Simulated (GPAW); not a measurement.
# Cost against accuracy in the optics of Cr2AsSe

Aim: to see which settings the spectrum of Cr2AsSe depends on, and what each costs.

Main program and level: GPAW 26.7.0; DFT, revPBE, plane-wave PAW (GPAW data sets), scalar-relativistic, RPA, optical limit.

## (1) The starting structure

Symmetry: P-6m2, No. 187, hexagonal system. Conventional cell: a = 3.766 Å, b = 3.766 Å, c = 6.234 Å, α = 90.00°, β = 90.00°, γ = 120.00°. Nearest to Se lie 6 Cr at 2.70 Å. Nearest to As lie 6 Cr at 2.65 Å. Nearest to Cr lie 3 As at 2.65 Å and 3 Se at 2.70 Å. Farther neighbours and most contacts between anions are not listed.

## (2) Ground state

The self-consistent density comes first; it also tells whether there is a gap, which decides the occupations and the need for a Drude term.

This step: DFT, revPBE, plane-wave PAW (GPAW data sets), scalar-relativistic, ground state (GPAW 26.7.0).

gs.py

```python
from ase import Atoms
from ase.dft.bandgap import bandgap
from gpaw import GPAW, PW, FermiDirac

atoms = Atoms(['Se', 'As', 'Cr', 'Cr'],
              cell=[[3.76615872, 0.00000000, 0.00000000],
                    [-1.88307936, 3.26158912, 0.00000000],
                    [0.00000000, 0.00000000, 6.23444500]],
              scaled_positions=[[0.33333333, 0.66666667, 0.00000000],
                                [0.66666667, 0.33333333, 0.50000000],
                                [0.00000000, 0.00000000, 0.25799700],
                                [0.00000000, 0.00000000, 0.74200300]],
              pbc=[True, True, True])
atoms.set_initial_magnetic_moments([0.0, 0.0, 3.0, 3.0])
atoms.calc = GPAW(mode=PW(450), xc='revPBE', kpts={'size': (7, 7, 4), 'gamma': True},
                  occupations=FermiDirac(0.05), maxiter=150, txt='gs.txt')
print('energy (eV)', atoms.get_potential_energy())
print('Fermi level (eV)', atoms.calc.get_fermi_level())
print('valence electrons', atoms.calc.get_number_of_electrons())
print('gap (eV)', bandgap(atoms.calc, output=None)[0])
print('direct gap (eV)', bandgap(atoms.calc, direct=True, output=None)[0])
print('moments', atoms.get_magnetic_moments().round(3).tolist())
atoms.calc.write('gs.gpw')
```

The run is started by

```sh
OMP_NUM_THREADS=1 python gs.py
```

Numbers of over 12 decimals in the logs are rounded to 6 here.

Output:

```text
__  _  _
 | _ |_)|_||  |
 |__||  | ||/\| - 26.7.0

Versions:
  Python: 3.12.14
  ASE:    3.29.0
  Numpy:  2.5.5
  Scipy:  1.18.1
  Libxc:  7.0.0

Input parameters:
  mode=PW(ecut=450.000000),
  kpts=MonkhorstPack(size=(7, 7, 4), gamma=True),
  maxiter=150,
  occupations=Occupations(name='fermi-dirac', width=0.05, fixmagmom=False),
  xc=XC(name='revPBE')

Diagonalizing LCAO Hamiltonian
Converting LCAO to pw mode

[...]
|         18 |        10.147 |     0.000 |        11.714 |     0.000 |
|        ... |               |           |               |           |
|         21 |        13.997 |     0.000 |        14.617 |     0.000 |

No gap
No difference between direct/indirect transitions

--- standard output ---
energy (eV) -26.713433
Fermi level (eV) 7.335308
valence electrons 23.0
gap (eV) 0.0
direct gap (eV) 0.0
moments [-0.087, -0.192, 3.225, 3.225]
[key lines of the parts left out:]
Converged in 13 steps
Free energy:     -26.720037
dipole moment: (-9.036469, -15.589420, -22.913442)  # |e|*Ang
```

Elapsed: 58 s, on 1 thread of Arm Neoverse V2, shared host; peak memory 0.23 GiB.

This step gave:

```
energy       : -26.71 eV
Fermi energy : 7.335 eV
electrons    : 23
site moments : -0.087, -0.192, 3.225, 3.225 μB
```

There are states at the Fermi level within the smearing, so the occupations stay smeared and the carriers get a Drude term.

## (3) Bands for the response

At the fixed density, many empty bands are solved on the mesh of the response, since the spectrum sums over them.

This step: DFT, revPBE, plane-wave PAW (GPAW data sets), scalar-relativistic, bands at fixed density (GPAW 26.7.0).

nscf.py

```python
from ase.dft.bandgap import bandgap
from gpaw import GPAW, FermiDirac

calc = GPAW('gs.gpw').fixed_density(kpts={'size': (10, 10, 6), 'gamma': True}, nbands=38, convergence={'bands': 32},
                                    occupations=FermiDirac(0.05), txt='nscf.txt')
print('gap (eV)', bandgap(calc, output=None)[0])
print('direct gap (eV)', bandgap(calc, direct=True, output=None)[0])
calc.write('full.gpw', mode='all')
```

The run is started by

```sh
OMP_NUM_THREADS=1 python nscf.py
```

Output:

```text
Diagonalizing LCAO Hamiltonian
Converting LCAO to pw mode
convergence criteria:
- Maximum integral of absolute [eigenst]ate change: 4e-08 eV^2 / valence electron
maximum number of iterations: 150

SCF iterations
|iter     |      energy | eigst |  dens |  magmom |
|iter:   1||             | +2.46 |       |  +6.9445|
|iter:   2||             | +0.92 |       |  +6.9445|
|iter:   3||             | +0.49 |       |  +6.9445|
[...]
|iter:  37||             | -6.93 |       |  +6.9445|
|iter:  38||             | -7.28 |       |  +6.9445|
|iter:  39||             | -7.59c|       |  +6.9445|
SCF steps: 39
  __  _  _
 | _ |_)|_||  |
 |__||  | ||/\| - 26.7.0

Versions:
  Python: 3.12.14
  ASE:    3.29.0
  Numpy:  2.5.5
  Scipy:  1.18.1
  Libxc:  7.0.0

Input parameters:
  mode=PW(ecut=450.000000),
  convergence={'bands': 32},
  gpts=array([20, 20, 32]),
  kpts=MonkhorstPack(size=(10, 10, 6), gamma=True),
  maxiter=150,
  nbands=38,
  occupations=Occupations(name='fermi-dirac', width=0.05, fixmagmom=False),
  parallel={},
  xc=XC(name='revPBE')

--- standard output ---
gap (eV) 0.0
direct gap (eV) 0.0
```

Run time: 9.6 min. Hardware: 1 thread; peak memory 0.49 GiB.

## (4) Dielectric function, RPA

Transitions between filled and empty bands, summed over the zone, give the optical response, so mesh, band count and broadening shape it.

The induced potential is part of this response.

This step: DFT, revPBE, plane-wave PAW (GPAW data sets), scalar-relativistic, RPA, optical limit (GPAW 26.7.0).

df.py

```python
from gpaw.response.df import DielectricFunction

df = DielectricFunction('full.gpw', frequencies={'type': 'nonlinear', 'domega0': 0.03, 'omega2': 8},
                        ecut=50,
                        eta=0.1,
                        nbands=32,
                        rate=0.1,
                        txt='df.txt')
for direction in ['x', 'z']:
    df.get_dielectric_function(xc='RPA', direction=direction, filename=f'df_{direction}.csv')
```

The run is started by

```sh
OMP_NUM_THREADS=1 python df.py
```

Output:

```text
Using integrator: PointIntegrator
NonLinearFrequencyDescriptor(from 0.000 to 27.644 eV, 380 points)
Nonperiodic BCs:  [False False False]
Using integrator: PointIntegrator
NonLinearFrequencyDescriptor(from 0.000 to 27.644 eV, 380 points)
Nonperiodic BCs:  [False False False]
Using integrator: PointIntegrator

Calculating chi0 body with:
    Ground state adapter containing:
    Number of spins: 2
    Number of kpoints: 600
    Number of irreducible kpoints: 124
    Number of completely occupied states: 5
    Number of partially occupied states: 18

[...]
Integral kind: spectral function wings

Calculating drude chi0 with:
    Number of frequency points:380
    Plasma frequency decay rate: 0.1 eV

    Ground state adapter containing:
    Number of spins: 2
    Number of kpoints: 600
    Number of irreducible kpoints: 124
    Number of completely occupied states: 5
    Number of partially occupied states: 18

Symmetries of q_c:
    Direct symmetries (Uq -> q): 4
    Indirect symmetries (TUq -> q): 4
In total 8 allowed symmetries.

124 groups of equivalent kpoints. 79.333333% reduction.

Integral kind: intraband
Plasma frequency:
[[2.12+0.j 0.  +0.j 0.  +0.j]
 [0.  +0.j 2.13-0.j 0.  +0.j]
 [0.  +0.j 0.  +0.j 3.24+0.j]]
```

Elapsed: 52 s, on 1 thread; peak memory 0.37 GiB.

Sum at mesh points, not converged in k. Table of Im ε by photon energy; read off at these points:

```
photon energy (eV)  E ∥ x  E ∥ z
              0.50   39.6   80.4
              1.00   20.3   21.3
              1.50   13.8   9.62
              2.00   11.8   8.05
              2.50   11.1   7.75
              3.00   7.73   7.62
              3.50   9.05   10.9
              3.81   9.86   10.2
              4.00   8.95   9.15
              4.50   9.13   8.91
              5.00   7.30   7.26
              5.50   6.24   5.87
              6.00   4.53   5.29
              6.50   4.59   4.28
              7.00   4.03   4.03
              7.50   4.46   4.35
              8.00   4.12   4.13
              8.50   3.44   3.36
              9.00   3.23   2.59
              9.50   2.96   2.30
             10.00   2.90   2.33
             10.50   2.55   2.27
             11.00   2.56   2.33
             11.50   2.43   2.51
             12.00   2.55   2.35
             12.50   2.72   2.62
             12.92   3.47   3.11
             13.00   3.39   2.94
             13.50   2.43   2.31
             14.00   2.60   2.75
             14.50   3.80   3.10
             14.68   4.19   3.41
             15.00   3.37   3.45
             15.50   3.80   3.63
             16.00   4.13   3.26
             16.50   2.43   2.84
             17.00   1.25   1.67
```

## (5) Carrier damping, 0.4 eV

The carriers' scattering rate is a typed number in the Drude term.

df.py: that of step 4 with these lines changed.

```diff
@@ -6,5 +6,5 @@
                         nbands=32,
-                        rate=0.1,
+                        rate=0.4,
                         txt='df.txt')
-for direction in ['x', 'z']:
+for direction in ['x']:
     df.get_dielectric_function(xc='RPA', direction=direction, filename=f'df_{direction}.csv')
```

The run is started by

```sh
OMP_NUM_THREADS=1 python df.py
```

Output:

```text
Using integrator: PointIntegrator
NonLinearFrequencyDescriptor(from 0.000 to 27.644 eV, 380 points)
Nonperiodic BCs:  [False False False]
Using integrator: PointIntegrator
NonLinearFrequencyDescriptor(from 0.000 to 27.644 eV, 380 points)
Nonperiodic BCs:  [False False False]
Using integrator: PointIntegrator

Calculating chi0 body with:
    Ground state adapter containing:
    Number of spins: 2
    Number of kpoints: 600
    Number of irreducible kpoints: 124
    Number of completely occupied states: 5
    Number of partially occupied states: 18

[...]
Integral kind: spectral function wings

Calculating drude chi0 with:
    Number of frequency points:380
    Plasma frequency decay rate: 0.4 eV

    Ground state adapter containing:
    Number of spins: 2
    Number of kpoints: 600
    Number of irreducible kpoints: 124
    Number of completely occupied states: 5
    Number of partially occupied states: 18

Symmetries of q_c:
    Direct symmetries (Uq -> q): 4
    Indirect symmetries (TUq -> q): 4
In total 8 allowed symmetries.

124 groups of equivalent kpoints. 79.333333% reduction.

Integral kind: intraband
Plasma frequency:
[[2.12+0.j 0.  +0.j 0.  +0.j]
 [0.  +0.j 2.13-0.j 0.  +0.j]
 [0.  +0.j 0.  +0.j 3.24+0.j]]
```

Wall time 51 s (1 thread); peak memory 0.37 GiB.

The runs together. The Im ε by photon energy; read off at these points:

```
photon energy (eV)  base run  carrier damping, 0.4 eV
              0.50      39.6                        -
              1.00      20.3                        -
              1.50      13.8                     14.4
              2.00      11.8                     12.2
              2.50      11.1                     11.2
              3.00      7.73                     7.83
              3.50      9.05                     9.11
              3.81      9.86                     9.91
              4.00      8.95                     8.99
              4.50      9.13                     9.16
              5.00      7.30                     7.32
              5.50      6.24                     6.25
              6.00      4.53                     4.54
              6.50      4.59                     4.60
              7.00      4.03                     4.04
              7.50      4.46                     4.46
              8.00      4.12                     4.13
              8.50      3.44                     3.44
              9.00      3.23                     3.24
              9.50      2.96                     2.96
             10.00      2.90                     2.91
             10.50      2.55                     2.55
             11.00      2.56                     2.56
             11.50      2.43                     2.43
             12.00      2.55                     2.56
             12.50      2.72                     2.72
             12.92      3.47                     3.47
             13.00      3.39                     3.39
             13.50      2.43                     2.43
             14.00      2.60                     2.60
             14.50      3.80                     3.80
             14.68      4.19                     4.19
             15.00      3.37                     3.38
             15.50      3.80                     3.80
             16.00      4.13                     4.13
             16.50      2.43                     2.43
             17.00      1.25                     1.25
```

The most distinct maxima of the Im ε (base run) lie at 3.81 and 14.68 eV, the highest at 3.81 eV. 

## (6) Coarser mesh, 6×6×4

The spectrum is a sum over the zone, so the mesh is the first thing to converge.

This step: DFT, revPBE, plane-wave PAW (GPAW data sets), scalar-relativistic, bands at fixed density (GPAW 26.7.0).

nscf.py: that of step 3 with these lines changed.

```diff
@@ -3,3 +3,3 @@
 
-calc = GPAW('gs.gpw').fixed_density(kpts={'size': (10, 10, 6), 'gamma': True}, nbands=38, convergence={'bands': 32},
+calc = GPAW('gs.gpw').fixed_density(kpts={'size': (6, 6, 4), 'gamma': True}, nbands=38, convergence={'bands': 32},
                                     occupations=FermiDirac(0.05), txt='nscf.txt')
```

The run is started by

```sh
OMP_NUM_THREADS=1 python nscf.py
```

Output:

```text
Diagonalizing LCAO Hamiltonian
Converting LCAO to pw mode
convergence criteria:
- Maximum integral of absolute [eigenst]ate change: 4e-08 eV^2 / valence electron
maximum number of iterations: 150

SCF iterations
|iter     |      energy | eigst |  dens |  magmom |
|iter:   1||             | +2.46 |       |  +6.9445|
|iter:   2||             | +0.91 |       |  +6.9445|
|iter:   3||             | +0.48 |       |  +6.9445|
[...]
|iter:  38||             | -6.67 |       |  +6.9445|
|iter:  39||             | -7.09 |       |  +6.9445|
|iter:  40||             | -7.40c|       |  +6.9445|
SCF steps: 40
  __  _  _
 | _ |_)|_||  |
 |__||  | ||/\| - 26.7.0

Versions:
  Python: 3.12.14
  ASE:    3.29.0
  Numpy:  2.5.5
  Scipy:  1.18.1
  Libxc:  7.0.0

Input parameters:
  mode=PW(ecut=450.000000),
  convergence={'bands': 32},
  gpts=array([20, 20, 32]),
  kpts=MonkhorstPack(size=(6, 6, 4), gamma=True),
  maxiter=150,
  nbands=38,
  occupations=Occupations(name='fermi-dirac', width=0.05, fixmagmom=False),
  parallel={},
  xc=XC(name='revPBE')

--- standard output ---
gap (eV) 0.0
direct gap (eV) 0.0
```

Elapsed: 3.1 min, on 1 thread; peak memory 0.27 GiB.

## (7) Dielectric function on the coarser mesh, 6×6×4

A change of the response mesh tests the sum over the zone.

This step: DFT, revPBE, plane-wave PAW (GPAW data sets), scalar-relativistic, RPA, optical limit (GPAW 26.7.0).

df.py: that of step 5 with these lines changed.

```diff
@@ -6,3 +6,3 @@
                         nbands=32,
-                        rate=0.4,
+                        rate=0.1,
                         txt='df.txt')
```

The run is started by

```sh
OMP_NUM_THREADS=1 python df.py
```

Output:

```text
Using integrator: PointIntegrator
NonLinearFrequencyDescriptor(from 0.000 to 27.467 eV, 379 points)
Nonperiodic BCs:  [False False False]
Using integrator: PointIntegrator
NonLinearFrequencyDescriptor(from 0.000 to 27.467 eV, 379 points)
Nonperiodic BCs:  [False False False]
Using integrator: PointIntegrator

Calculating chi0 body with:
    Ground state adapter containing:
    Number of spins: 2
    Number of kpoints: 144
    Number of irreducible kpoints: 39
    Number of completely occupied states: 5
    Number of partially occupied states: 18

[...]
Integral kind: spectral function wings

Calculating drude chi0 with:
    Number of frequency points:379
    Plasma frequency decay rate: 0.1 eV

    Ground state adapter containing:
    Number of spins: 2
    Number of kpoints: 144
    Number of irreducible kpoints: 39
    Number of completely occupied states: 5
    Number of partially occupied states: 18

Symmetries of q_c:
    Direct symmetries (Uq -> q): 4
    Indirect symmetries (TUq -> q): 4
In total 8 allowed symmetries.

39 groups of equivalent kpoints. 72.916667% reduction.

Integral kind: intraband
Plasma frequency:
[[2.39+0.j 0.  -0.j 0.  +0.j]
 [0.  -0.j 2.39+0.j 0.  +0.j]
 [0.  +0.j 0.  +0.j 3.1 +0.j]]
```

Elapsed: 18 s, on 1 thread; peak memory 0.34 GiB.

The sum runs over mesh points 0.32 Å⁻¹ apart with no interpolation, so peaks are partly noise of the mesh, and the Drude plasma energy, a sum over the Fermi surface, isn't converged.

The runs together. Table of Im ε by photon energy; read off at these points:

```
photon energy (eV)  base run  dielectric function on the coarser mesh, 6×6×4
              0.50      39.6                                            44.0
              1.00      20.3                                            15.4
              1.50      13.8                                            14.6
              2.00      11.8                                            16.3
              2.50      11.1                                            11.0
              3.00      7.73                                            8.53
              3.50      9.05                                            9.63
              3.81      9.86                                            9.72
              4.00      8.95                                            9.04
              4.50      9.13                                            9.41
              5.00      7.30                                            7.73
              5.50      6.24                                            5.19
              6.00      4.53                                            5.18
              6.50      4.59                                            3.60
              7.00      4.03                                            4.54
              7.50      4.46                                            5.28
              8.00      4.12                                            4.12
              8.50      3.44                                            2.73
              9.00      3.23                                            2.65
              9.50      2.96                                            2.98
             10.00      2.90                                            2.94
             10.50      2.55                                            3.01
             11.00      2.56                                            2.95
             11.50      2.43                                            2.61
             12.00      2.55                                            2.48
             12.50      2.72                                            2.51
             12.92      3.47                                            2.97
             13.00      3.39                                            3.14
             13.50      2.43                                            2.11
             14.00      2.60                                            2.63
             14.50      3.80                                            3.70
             14.68      4.19                                            3.69
             15.00      3.37                                            3.56
             15.50      3.80                                            4.24
             16.00      4.13                                            3.59
             16.50      2.43                                            2.73
             17.00      1.25                                            1.27
```

## (8) Results

What this shows: The carriers' damping of 0.1 eV is typed, not computed; it shapes the response at the lowest energies. The magnetic state comes from one start and need not be the lowest. The curves end at 17 eV, about where the summed bands run out. In this version of GPAW the matrix elements of the optical limit are incomplete, which can lower ε − 1 by up to a tenth where first-row anions or d states rule, and shift it by more in d metals. GPAW's carrier term has the form −ωp²/(ω + i·rate)², which damps like twice the rate and fails at low energy, so the curves leave the lowest energies out. In the base run the sum runs over mesh points 0.19 Å⁻¹ apart with no interpolation, so peaks are partly noise of the mesh, and the Drude plasma energy, a sum over the Fermi surface, isn't converged.

[Machine, clock and banner lines and Python warnings are left out of the logs.]

[Logs are printed without paths, hosts, clocks, repeated set-up lines and the standing remarks that a program may print on its own settings, such as how far it seeks lower states.]

[Hosts, paths, dates, database ids (printed as entryN), source tags and the programs' standing remarks are cut or masked in the printed files.]
